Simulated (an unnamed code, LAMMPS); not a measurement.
## Amorphous carbon (146 atoms): a reference run and its variants

Density of this cell: 3.22 g/cm³. The cell holds 146 atoms: 146 C. Cell: a = 9.671 Å, b = 9.671 Å, c = 9.671 Å, α = 90.0°, β = 90.0°, γ = 90.0°. 146 atoms (146 C) placed at random at 3.22 g/cm³, melted at 6000 K for 10 ps at fixed volume with the Tersoff potential (Tersoff, Phys. Rev. B 39, 5566 (1989)). Quenched from 6000 K to 500 K at 100 K/ps and fixed volume, annealed at 2100 K for 50 ps, held 5 ps.

Geometry: as built.

Reference run: Kohn-Sham DFT, PBE, PAW (set soft_2), plane waves (unnamed code), cutoff 420 eV, k-mesh 2×2×2, fermi-dirac smearing of 0.05 eV.

```
r.m.s. force component                           : 1.511 eV/Å
pressure                                         : 19.62 GPa
spacing of highest filled and lowest empty level : 0.0223 eV
SCF cycles                                       : 10
time                                             : 3.6 min on 4 threads of Arm Neoverse V2, shared host
```

Variants, in no order:
A. functional r2SCAN (500 eV)
B. cutoff 200 eV
C. rPW86 exchange with PBE correlation+rVV10
D. cutoff 350 eV

Q: Order the variants from the smallest to the largest r.m.s. change of the forces.

D, C, A, B.

```
                                     variant  Δ force, r.m.s. (meV/Å)  share of r.m.s. force (%)
                            D. cutoff 350 eV                     14.0                      0.929
C. rPW86 exchange with PBE correlation+rVV10                     67.5                       4.47
               A. functional r2SCAN (500 eV)                      114                       7.54
                            B. cutoff 200 eV                      317                       21.0
```

[Logs are printed without paths, hosts, clocks, repeated set-up lines and the standing remarks that a program may print on its own settings, such as how far it seeks lower states.]

[Hosts, paths, dates, database ids (printed as entryN), source tags and the programs' standing remarks are cut or masked in the printed files.]
